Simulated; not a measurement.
## Cu2O (Cuprite): how G0W0 depends on its starting point

One-shot GW is not self-consistent; how far does the start matter for Cu2O (Cuprite)?

Program: an electronic-structure code. Level of theory: G0W0 on several functionals, plane waves, PAW. Results are calculated unless marked as measured.

The database entry behind the starting cell differs from later determinations by our own check (0.1 to 0.3 % short, probably kX units), so it need not match the best structure at ambient conditions.

In doubt: one-shot GW on d or f shells is unsure, so the values of those runs are not to be relied on; masses and optical values from hybrid runs of this build are listed as unsure (step 4), which bears on the screening that GW takes from such a start.

**1. The starting structure**

The structure is cubic, space group Pn-3m (No. 224). Conventional cell: a = 4.260 Å, b = 4.260 Å, c = 4.260 Å, α = 90.00°, β = 90.00°, γ = 90.00°. Nearest to Cu lie 2 O at 1.84 Å. O has 4 Cu at 1.84 Å nearest. Farther neighbours and most contacts between anions are not listed.

The cell and positions come from the Crystallography Open Database and are kept as given unless a step says otherwise. The default PAW set here is soft_2. Its files were made with PBE.

**2. G0W0 on LDA**

Now the one-shot GW correction: screening in the RPA, then the self-energy of the levels asked for.

This step: G0W0 on LDA, plane waves, PAW.

Contents of input.yaml:

```yaml
crystal:
  lattice:
    - [4.26, 0.0, 0.0]
    - [0.0, 4.26, 0.0]
    - [0.0, 0.0, 4.26]
  atoms:
    - { symbol: Cu, position: [0.25, 0.25, 0.25] }
    - { symbol: Cu, position: [0.25, 0.75, 0.75] }
    - { symbol: Cu, position: [0.75, 0.75, 0.25] }
    - { symbol: Cu, position: [0.75, 0.25, 0.75] }
    - { symbol: O, position: [0.0, 0.0, 0.0] }
    - { symbol: O, position: [0.5, 0.5, 0.5] }
kpoints:
  mp_grid: { grid: [4, 4, 4] }
hamiltonian:
  xc: lda
scf:
  occupations: { method: fixed }
gw:
  n_empty_bands: 612
  ecut_chi: 230.0
  qp_bands: [v2, c2]
  qp_kpoints: band_edges
  screening: { model: contour_deformation }
```

On the command line:

```bash
> dft run input.yaml --threads 3 --pin off --max-ram 92160MiB --backend cuda --events-out ev --progress --plain --runs-dir out --devices 1 --max-vram 13GiB  # rebuilt from the run's record
```

Numbers of over 12 decimals in the logs are rounded to 6 here.

The program printed:

```text
GPUs: using 1 of 1 available (devices: 1).
Engine: dft, x86_64-unknown-linux-gnu
Pseudopotentials: kind: paw
Pseudopotential: Cu, paw, valence charge 19, recommended cutoff 420 eV (normal), Cu.paw
Pseudopotential: O, paw, valence charge 6, recommended cutoff 420 eV (normal), O.paw
Functional definition: SPW92
  exchange = slater_x
  correlation = pw_c
device memory: the entry about to start is reckoned to put 1.6 GiB on a device that reports 46.8 GiB free (of which the cap on the GPU budget leaves the run 13.0 GiB)
GPU FFT provider: cuFFT
GPU libraries: cuBLAS 13.8.2, cuFFT 12.4.0, cuSOLVER 12.3.4
Crystal: 6 atoms, lattice volume = 77.309 Å³
Basis set: ecut = 420 eV, 1503 PW (Γ)
Bands: 53, of which v1, the nominal top of the filled ones, is band 44 counted from 1 (43 counted from 0)
Symmetry: 48 space group operations
Space group: Pn-3m (ITA 224), of the structure as read, at distance tolerance 4.3e-5 Å
k-points: 10 of 64
Non-local potential: Cu, projectors of the file, l = 0: 3, l = 1: 2, l = 2: 3, l = 3: 1
Non-local potential: O, projectors of the file, l = 0: 2, l = 1: 2, l = 2: 1
PAW form: soft (Blöchl's): semilocal exchange-correlation on the pseudo side does not see the compensation charge
PAW frozen core: Cu, regenerated for the run's functional, and the local potential with it (the file was generated under x = pbe(κ = 0.804, μ = 0.219515), c = pbe(β = 0.066725))
PAW frozen core: O, regenerated for the run's functional, and the local potential with it (the file was generated under x = pbe(κ = 0.804, μ = 0.219515), c = pbe(β = 0.066725))
PAW one-centre angular grid: Cu, 590 points (default); XC on 64 Gauss nodes
PAW one-centre angular grid: O, 110 points (default); XC on 64 Gauss nodes
Initial density: superposition of atomic densities (neutral atoms: chi_scale 0, normalization atom), corrected by the library's trained network
Initial wavefunctions: pseudopotential atomic-orbital guess
GPU buffer pool allocated for 27000 grid points (all kernels)
GPU transforms: local potential and band sums: pruned to the plane-wave sphere, on 30×30×30
Functional: x = slater, c = lda
SCF iter   1: F=—  HF=-27330.521978 eV  |F-HF|=—  |Δ(HF+E_count)|=         —  Δρ=2.32e-2  dr2=2.48e-1  ethr=1.77e-3  ⟨swp⟩=4.8  Hψ=1717  notcnv=0  defer=61
preconditioner: auto → Resta (q_TF=auto, 2.788 Å⁻¹)  ε∞=11.2  [insulator: Δε(μ)=0.528 eV  Ē_g=9.880 eV  n_scr=26 (ndim 8)  ℏωp=31.6 eV  f_vac=0.023  ε∞_Penn≈11.2]
SCF iter   2: F=—  HF=-27330.482904 eV  |F-HF|=—  |Δ(HF+E_count)|=   3.91e-2  Δρ=1.11e-2  dr2=5.59e-2  ethr=2.82e-4  ⟨swp⟩=2.0  Hψ=898  notcnv=0  defer=63
SCF iter   3: F=—  HF=-27330.462565 eV  |F-HF|=—  |Δ(HF+E_count)|=   2.03e-2  Δρ=5.08e-3  dr2=9.51e-3  ethr=6.35e-5  ⟨swp⟩=2.1  Hψ=885  notcnv=0  defer=65
SCF iter   4: F=—  HF=-27330.460784 eV  |F-HF|=—  |Δ(HF+E_count)|=   1.78e-3  Δρ=1.80e-3  dr2=1.21e-3  ethr=1.08e-5  ⟨swp⟩=2.2  Hψ=715  notcnv=0  defer=66
SCF iter   5: F=—  HF=-27330.460429 eV  |F-HF|=—  |Δ(HF+E_count)|=   3.54e-4  Δρ=2.92e-4  dr2=4.89e-5  ethr=1.37e-6  ⟨swp⟩=2.3  Hψ=663  notcnv=0  defer=40
SCF iter   6: F=—  HF=-27330.460432 eV  |F-HF|=—  |Δ(HF+E_count)|=   2.49e-6  Δρ=4.85e-5  dr2=1.30e-6  ethr=5.55e-8  ⟨swp⟩=2.0  Hψ=749  notcnv=0  defer=30
SCF iter   7: F=—  HF=-27330.460432 eV  |F-HF|=—  |Δ(HF+E_count)|=   1.35e-7  Δρ=2.55e-5  dr2=2.85e-7  ethr=1.47e-9  ⟨swp⟩=2.0  Hψ=901  notcnv=0  defer=30
SCF iter   8: F=-27330.460432 eV  HF=-27330.460432 eV  |F-HF|=3.14e-9  |Δ(HF+E_count)|=   6.67e-8  Δρ=3.90e-6  dr2=1.09e-8  ethr=1.14e-10  ⟨swp⟩=8.2  Hψ=1678  notcnv=0
SCF 1 converged in 8 iterations: F = -27330.460432 eV  dr2 = 1.09e-8
  greatest PAW one-centre occupation: 1.000 electrons in one spin orbital (limit 2), on the Cu atom at site 3 (counted from 0), in its partial waves of l = 0
device memory: the entry about to start is reckoned to put 2.0 GiB on a device that reports 46.7 GiB free (of which the cap on the GPU budget leaves the run 13.0 GiB)
NSCF: frozen V_eff on 10 k-points
the band table was solved once the SCF had ended and its energy, with any forces and stress, was formed, with the checks that follow a solve (1875 applications of the Hamiltonian). They found nothing against the state; the energy, forces and stress were not computed again (output.eigenvalues in the input reference)
device memory: the entry about to start is reckoned to put 4.4 GiB on a device that reports 46.8 GiB free (of which the cap on the GPU budget leaves the run 13.0 GiB)
NSCF: frozen V_eff on 10 k-points
G₀W₀ screening: q 1/10
[... further progress lines ...]
SCF converged after 8 iterations
Free energy (F): -27330.460432 eV
Harris-Foulkes:  -27330.460432 eV  (|F-HF|=3.14e-9)
Internal energy: -27330.460432 eV  (E = F + TS)
E sigma→0 (E₀):  -27330.460432 eV
Fermi energy:    10.541235 eV
--- Per-component energies (eV) ---
  E_band       = -1853.290194
  E_kinetic    = 1543.508763
  E_local      = -19745.503798  (includes V_loc(G=0)·N_el)
  E_nonlocal   = 1695.373587
  E_hartree    = 8597.342182
  E_xc         = -493.469391
  E_vxc        = -638.327288  (∫ρ·V_xc dr)
  E_paw        = -6679.450967  (= ΣΔE_a)
  E_vpaw       = -1903.035078  (= ΣTr[D̂ρ^β])
  E_aug_tail   = 0.005858  (compensation charges beyond the density's cutoff)
  E_ewald      = -12250.259150
  E_core_change = 1.992483  (= ΣΔE_core)
  E_smearing   = -0.000000  (= −TS)
  E_closure    = -0.000000  (closes the sum)
  Σ components = -27330.460432   (vs F -27330.460432, Δ=0.00e0)
--- Band table (eV; the first three rows and the last of 10) ---
  k-point 0: bands = [... 40 lower, 8.9894, 10.5412, 10.5412, 10.5412, 11.0787, 11.7399, 11.7399, 18.3858, ... 5 higher]
  k-point 1: bands = [... 40 lower, 8.9992, 9.1719, 10.3877, 10.3877, 11.6062, 12.6618, 13.1196, 17.4903, ... 5 higher]
  k-point 2: bands = [... 40 lower, 9.3586, 9.3586, 10.1325, 10.1325, 12.7987, 12.7987, 14.7433, 14.7433, ... 5 higher]
  k-point 9: bands = [... 40 lower, 9.5258, 9.9741, 9.9741, 9.9741, 12.9559, 12.9559, 12.9559, 15.3829, ... 5 higher]
--- G₀W₀: contour deformation, 8 samples at zero and on the imaginary axis and 2 off it, 64 q-points, 612 empty bands' worth ---
  eigenvalues of the whole cell's RPA ε∞ on this k-mesh (on a slab, of 1 + 4πα/V) = 11.3348, 11.3348, 11.3348; static W/v taken at q = 0 is 0.088224
  gw.qp_kpoints: band_edges: 8 of 10 stored k-points solved, in 1 pass; an edge of the gap read off the rows below is read off those points alone
    valence top: of the k-points left out ik 4 came nearest to being solved in a further pass, in band 43 (counted from 1, as in the quasiparticle table): it holds the edge there only if its correction is more favourable than any solved in that band by at least 0.369 eV; those differ by 0.236 eV
    conduction bottom: of the k-points left out ik 4 came nearest to being solved in a further pass, in band 46 (counted from 1, as in the quasiparticle table): it holds the edge there only if its correction is more favourable than any solved in that band by at least 1.204 eV; those differ by 0.344 eV
    ik  band        ε_KS         Σx   Σc(E_QP)       V_xc       Z   E_QP_lin       E_QP  E_QP is
     0    43     10.5412   -41.0392     6.2310   -34.7248  0.6560    10.4576    10.4579  root
     0    44     10.5412   -41.0392     6.2310   -34.7248  0.6560    10.4576    10.4579  root
     0    45     11.0787   -31.0390    -1.6250   -33.4256  0.6722    11.8564    11.8404  root
     0    46     11.7399    -6.9296    -3.6381   -10.8428  0.7699    12.0170    12.0149  root
     1    43     10.3877   -40.7790     6.2176   -34.4873  0.6527    10.3134    10.3136  root
     1    44     10.3877   -40.7790     6.2176   -34.4873  0.6527    10.3134    10.3136  root
     1    45     11.6062   -28.2349    -2.1662   -31.1167  0.6802    12.3383    12.3217  root
     1    46     12.6618   -10.1361    -3.3423   -13.7890  0.7556    12.9753    12.9723  root
     2    43     10.1325   -40.2778     6.0456   -34.1925  0.6465    10.0927    10.0928  root
     2    44     10.1325   -40.2778     6.0456   -34.1925  0.6465    10.0927    10.0928  root
     2    45     12.7987   -23.9170    -2.9527   -27.4888  0.6804    13.4344    13.4177  root
     2    46     12.7987   -23.9170    -2.9527   -27.4888  0.6804    13.4344    13.4177  root
     3    43      9.9631   -40.4160     6.6064   -33.7108  0.6451     9.8638     9.8643  root
     3    44     10.2535   -40.3775     6.1746   -34.1350  0.6499    10.1855    10.1856  root
     3    45     12.0080   -26.1544    -2.4709   -29.2952  0.6852    12.6936    12.6779  root
     3    46     13.0644   -15.2413    -3.2366   -18.9174  0.7254    13.5113    13.5040  root
     5    43      9.8747   -40.4227     6.4754   -33.8755  0.6402     9.8027     9.8030  root
     5    44      9.8747   -40.4227     6.4754   -33.8755  0.6402     9.8027     9.8030  root
     5    45     12.4338   -17.5989    -3.1054   -21.2267  0.7250    12.9692    12.9562  root
     5    46     12.4338   -17.5989    -3.1054   -21.2267  0.7250    12.9692    12.9562  root
     6    43      9.6818   -41.1111     7.1931   -33.7920  0.6355     9.5550     9.5558  root
     6    44     10.0598   -41.5818     6.3921   -35.1629  0.6419    10.0330    10.0330  root
     6    45     12.3983   -24.3982    -2.7320   -27.7583  0.6871    13.0416    13.0264  root
     6    46     13.6752   -15.4865    -3.5297   -19.4677  0.7102    14.1354    14.1268  root
     8    43      9.6605   -43.3914     6.4350   -37.0543  0.6212     9.7580     9.7584  root
     8    44      9.9437   -40.9638     6.9019   -33.9319  0.6439     9.8128     9.8136  root
     8    45     12.2929   -11.6692    -3.5959   -15.6886  0.7473    12.7226    12.7164  root
     8    46     13.8110   -14.1839    -3.8281   -18.4610  0.7083    14.2686    14.2600  root
     9    43      9.9741   -41.5416     7.0747   -34.3285  0.6440     9.8347     9.8356  root
     9    44      9.9741   -41.5416     7.0747   -34.3285  0.6440     9.8347     9.8356  root
     9    45     12.9559    -9.2536    -3.9465   -13.5911  0.7465    13.3524    13.3470  root
     9    46     12.9559    -9.2536    -3.9465   -13.5911  0.7465    13.3524    13.3470  root
```

It took 40 s on 1 × NVIDIA H100 80GB HBM3 (shared by 6 runs) with 3 threads of AMD EPYC 7R13 (Zen 3), shared host; peak memory 2 GiB.

Numbers from this step:

```
bands summed                                 : 656
RPA ε∞ on this mesh (eigenvalues)            : 11.33, 11.33, 11.33
plane waves in the screening matrix          : 619
q-points in the mesh                         : 64
G0W0 gap on the mesh                         : 1.383 eV
k of the valence top                         : 0, 0, 0
k of the conduction bottom                   : 0, 0, 0
starting gap on the mesh                     : 0.5375 eV
Z at the valence top                         : 0.6560
Z at the conduction bottom                   : 0.6722
least direct G0W0 gap on the computed points : 1.383 eV
```

The gap on the mesh goes from 0.54 eV to 1.38 eV, a correction of +0.85 eV. Between the two edge states, bare exchange in place of the xc potential would open the gap by 8.70 eV, and correlation takes back 7.86 eV.

**3. G0W0 on r2SCAN**

The same correction from a different start measures what one shot leaves open.

This step: G0W0 on r2SCAN, plane waves, PAW.

input.yaml, as its differences from that of step 2:

```diff
@@ -15,3 +15,3 @@
 hamiltonian:
-  xc: lda
+  xc: r2scan
 scf:
```

The program printed:

```text
GPUs: using 1 of 1 available (devices: 1).
[...]
GPU FFT provider: cuFFT
GPU libraries: cuBLAS 13.8.2, cuFFT 12.4.0, cuSOLVER 12.3.4
Crystal: 6 atoms, lattice volume = 77.309 Å³
Basis set: ecut = 500 eV, 1935 PW (Γ), exchange–correlation on 128×128×128 points (64 copies of the dense FFT grid, shifted against one another)
Bands: 53, of which v1, the nominal top of the filled ones, is band 44 counted from 1 (43 counted from 0)
Symmetry: 48 space group operations
[...]
k-points: 10 of 64
[...]
GPU buffer pool allocated for 32768 grid points (all kernels)
[...]
SCF iter   1: F=—  HF=-27659.891798 eV  |F-HF|=—  |Δ(HF+E_count)|=         —  Δρ=3.52e-2  dr2=5.70e-1  dr2_τ=1.16e-1  ethr=1.77e-3  ⟨swp⟩=4.8  Hψ=1709  notcnv=0  defer=60
[...]
SCF iter   8: F=-27659.828234 eV  HF=-27659.828234 eV  |F-HF|=2.66e-8  |Δ(HF+E_count)|=   2.07e-7  Δρ=7.97e-6  dr2=6.42e-8  dr2_τ=2.12e-9  ethr=1.14e-10  ⟨swp⟩=7.8  Hψ=1999  notcnv=0
SCF 1 converged in 8 iterations: F = -27659.828234 eV  dr2 = 6.42e-8
[...]
NSCF: frozen V_eff on 10 k-points
[...]
G₀W₀ screening: q 1/10
[... further progress lines ...]
SCF converged after 8 iterations
Free energy (F): -27659.828234 eV
[...]
Internal energy: -27659.828234 eV  (E = F + TS)
E sigma→0 (E₀):  -27659.828234 eV
Fermi energy:    10.807853 eV
[...]
--- Band table (eV; the first three rows and the last of 10) ---
  k-point 0: bands = [... 40 lower, 9.1640, 10.8079, 10.8079, 10.8079, 11.5791, 12.2855, 12.2855, 19.2362, ... 5 higher]
  k-point 1: bands = [... 40 lower, 9.1649, 9.4455, 10.6630, 10.6630, 12.1103, 13.1981, 13.6356, 18.1414, ... 5 higher]
  k-point 2: bands = [... 40 lower, 9.5217, 9.5217, 10.4336, 10.4336, 13.3218, 13.3218, 15.3155, 15.3155, ... 5 higher]
  k-point 9: bands = [... 40 lower, 9.8942, 10.2101, 10.2101, 10.2101, 13.5186, 13.5186, 13.5186, 16.0499, ... 5 higher]
[...]
bands read: the sum over 656 bands ends inside a degenerate multiplet in 1 slot, whose members it reads at an even weight; the widest, k=9: bands 656 to 658 (counted from 1) at 1/3 each
[...]
0    43     10.8079   -41.2001     6.1294   -35.0849  0.6658    10.8221    10.8221  root
     0    44     10.8079   -41.2001     6.1294   -35.0849  0.6658    10.8221    10.8221  root
     0    45     11.5791   -30.6345    -1.7488   -33.2185  0.6845    12.4279    12.4143  root
     0    46     12.2855    -6.7087    -3.5277   -10.1476  0.7811    12.1968    12.1967  root
     1    43     10.6630   -40.9027     6.0897   -34.8306  0.6625    10.6806    10.6806  root
     1    44     10.6630   -40.9027     6.0897   -34.8306  0.6625    10.6806    10.6806  root
     1    45     12.1103   -27.9499    -2.2468   -30.9545  0.6921    12.8904    12.8682  root
     1    46     13.1981    -9.5033    -3.3070   -12.8057  0.7680    13.1935    13.1935  root
[...]
9    43     10.2101   -41.5499     6.9360   -34.5622  0.6541    10.1583    10.1584  root
     9    44     10.2101   -41.5499     6.9360   -34.5622  0.6541    10.1583    10.1584  root
     9    45     13.5186    -8.9073    -3.8092   -12.8142  0.7595    13.6165    13.6163  root
     9    46     13.5186    -8.9073    -3.8092   -12.8142  0.7595    13.6165    13.6163  root
```

The job ended after 34 s (1 × NVIDIA H100 80GB HBM3 (shared by 6 runs) with 3 threads; peak memory 2.2 GiB).

This step gave:

```yaml
bands_summed: 656
rpa_eps_infinity_on_this_mesh_eigenvalues: 9.030, 9.030, 9.030
plane_waves_in_the_screening_matrix: 619
q_points_in_the_mesh: 64
g0w0_gap_on_the_mesh: 1.375 eV
k_of_the_valence_top: 0, 0, 0
k_of_the_conduction_bottom: 0, 0, 0
starting_gap_on_the_mesh: 0.7712 eV
z_at_the_valence_top: 0.6658
z_at_the_conduction_bottom: 0.7811
least_direct_g0w0_gap_on_the_computed_points: 1.375 eV
```

Against the run with 4×4×4 mesh, 612 empty bands, screening to 230 eV on LDA, the gap moves by −0.008 eV, while the start moved by +0.23 eV.

**4. G0W0 on HSE06**

This step: G0W0 on HSE06, plane waves, PAW.

input.yaml, as its differences from that of step 3:

```diff
@@ -15,3 +15,3 @@
 hamiltonian:
-  xc: r2scan
+  xc: hse06
 scf:
```

The program printed:

```text
GPUs: using 1 of 1 available (devices: 1).
[...]
davidson cushion auto → on  (no smearing: the cushion is to keep the highest requested band from converging to the state above it; pin scf.eigensolver.cushion to override)
[...]
GPU FFT provider: cuFFT
GPU libraries: cuBLAS 13.8.2, cuFFT 12.4.0, cuSOLVER 12.3.4
Crystal: 6 atoms, lattice volume = 77.309 Å³
Basis set: ecut = 420 eV, 1503 PW (Γ)
[...]
1    45     12.5290   -25.8344    -2.4568   -28.9887  0.7442    13.2331    13.2265  root
     1    46     13.3638    -8.2548    -3.4526   -11.7338  0.8063    13.3903    13.3903  root
[...]
9    43      9.1820   -40.1528     5.9943   -34.6945  0.7083     9.7122     9.7181  root
     9    44      9.1820   -40.1528     5.9943   -34.6945  0.7083     9.7122     9.7181  root
     9    45     13.7757    -8.5329    -3.7356   -12.3367  0.7955    13.8439    13.8438  root
     9    46     13.7757    -8.5329    -3.7356   -12.3367  0.7955    13.8439    13.8438  root
[key lines of the parts left out:]
Free energy (F): -27629.011459 eV
Fermi energy:    9.952715 eV
```

The job ended after 62 s (1 × NVIDIA H100 80GB HBM3 (shared by 6 runs) with 3 threads; peak memory 2.1 GiB).

Numbers from this step:

| Property | Result |
| --- | --- |
| bands summed | 656 |
| RPA ε∞ on this mesh (eigenvalues) | 5.725, 5.725, 5.725 |
| plane waves in the screening matrix | 619 |
| G0W0 gap on the mesh | 1.913 eV |
| k of the valence top | 0, 0, 0 |
| k of the conduction bottom | 0, 0, 0 |
| starting gap on the mesh | 2.005 eV |
| least direct G0W0 gap on the computed points | 1.913 eV |

Against the run with 4×4×4 mesh, 612 empty bands, screening to 230 eV on r2SCAN, the gap moves by +0.54 eV, while the start moved by +1.23 eV.

**5. The starts together**

All on the 4×4×4 mesh with 612 empty bands and screening to 230 eV. Times are wall times on 1 × NVIDIA H100 80GB HBM3 (shared by 6 runs) with 3 threads of AMD EPYC 7R13 (Zen 3), shared host, good to a factor of about two.

| start | starting gap (eV) | shift (eV) | G0W0 gap (eV) | RPA ε∞ (harmonic mean) | Z (valence, conduction) | time |
| --- | --- | --- | --- | --- | --- | --- |
| LDA | 0.54 | +0.85 | 1.38 | 11.33 | 0.66, 0.67 | 40 s |
| r2SCAN | 0.77 | +0.60 | 1.37 | 9.03 | 0.67, 0.78 | 34 s |
| HSE06 | 2.00 | −0.09 | 1.91 | 5.72 | 0.72, 0.81 | 62 s |

The parts of the quasiparticle energy at the two band edges (eV; QP = start + Σx + Σc − Vxc):

| run | edge | start | Σx | Σc | Vxc | Z | QP |
| --- | --- | --- | --- | --- | --- | --- | --- |
| LDA | valence top | 10.54 | -41.04 | 6.23 | -34.72 | 0.66 | 10.46 |
| LDA | conduction bottom | 11.08 | -31.04 | -1.62 | -33.43 | 0.67 | 11.84 |
| r2SCAN | valence top | 10.81 | -41.20 | 6.13 | -35.08 | 0.67 | 10.82 |
| r2SCAN | conduction bottom | 12.29 | -6.71 | -3.53 | -10.15 | 0.78 | 12.20 |
| HSE06 | valence top | 9.95 | -40.33 | 5.45 | -35.42 | 0.72 | 10.49 |
| HSE06 | conduction bottom | 12.44 | -6.33 | -3.54 | -9.83 | 0.81 | 12.40 |

For a hybrid start, Vxc holds its share of exact exchange. Where G0W0 reorders the edges (r2SCAN and HSE06), the two states listed lie further apart at the start than the starting gap.

**6. Outcome**

```
G0W0@LDA     : 1.38 eV (start 0.54 eV)
G0W0@r2SCAN  : 1.37 eV (start 0.77 eV)
G0W0@HSE06   : 1.91 eV (start 2.00 eV)
known limits : not at the basis limit; d shell near the gap, gap tends to lie low; coarse k mesh
```

**Reading.** The starting gaps span 1.47 eV and the G0W0 gaps 0.54 eV. Between LDA and HSE06, 0.53 eV of the 1.47 eV survives, 36 %. HSE06 screens less than LDA (ε∞ 5.72 against 11.33). On HSE06 the correction is negative: that start lies above its own G0W0 value. The smallest correction, −0.09 eV, is on HSE06, the start nearest to reproducing itself. Bands and cutoff are finite, so the gap is not at the basis limit. The miss can reach some tenths of an eV and take either sign; the mesh is an error of its own. The 4×4×4 mesh is coarse for this cell (its supercell is 17 Å along the shortest edge). The RPA ε∞ on it, from the LDA start, is 11.33; such meshes misread the long-range screening, most where the gap is narrow. A d shell, filled or nearly so, lies near the gap. One-shot GW converges very slowly in bands there, not always from below, and on a semilocal start the gap tends to come out low; starts rich in exact exchange can overshoot instead.

[Paths, hosts, dates, memory and timing lines, banners, echoed tables and standing remarks are left out of the program output.]

[Logs are printed without paths, hosts, clocks, repeated set-up lines and the standing remarks that a program may print on its own settings, such as how far it seeks lower states.]

[Runs of the session that timed out or met a known fault of the program may be left out.]

[Cells called generated may have been cut or substituted from an entry of the Crystallography Open Database or the Materials Project.]

[Hosts, paths, dates, database ids (printed as entryN), source tags and the programs' standing remarks are cut or masked in the printed files.]
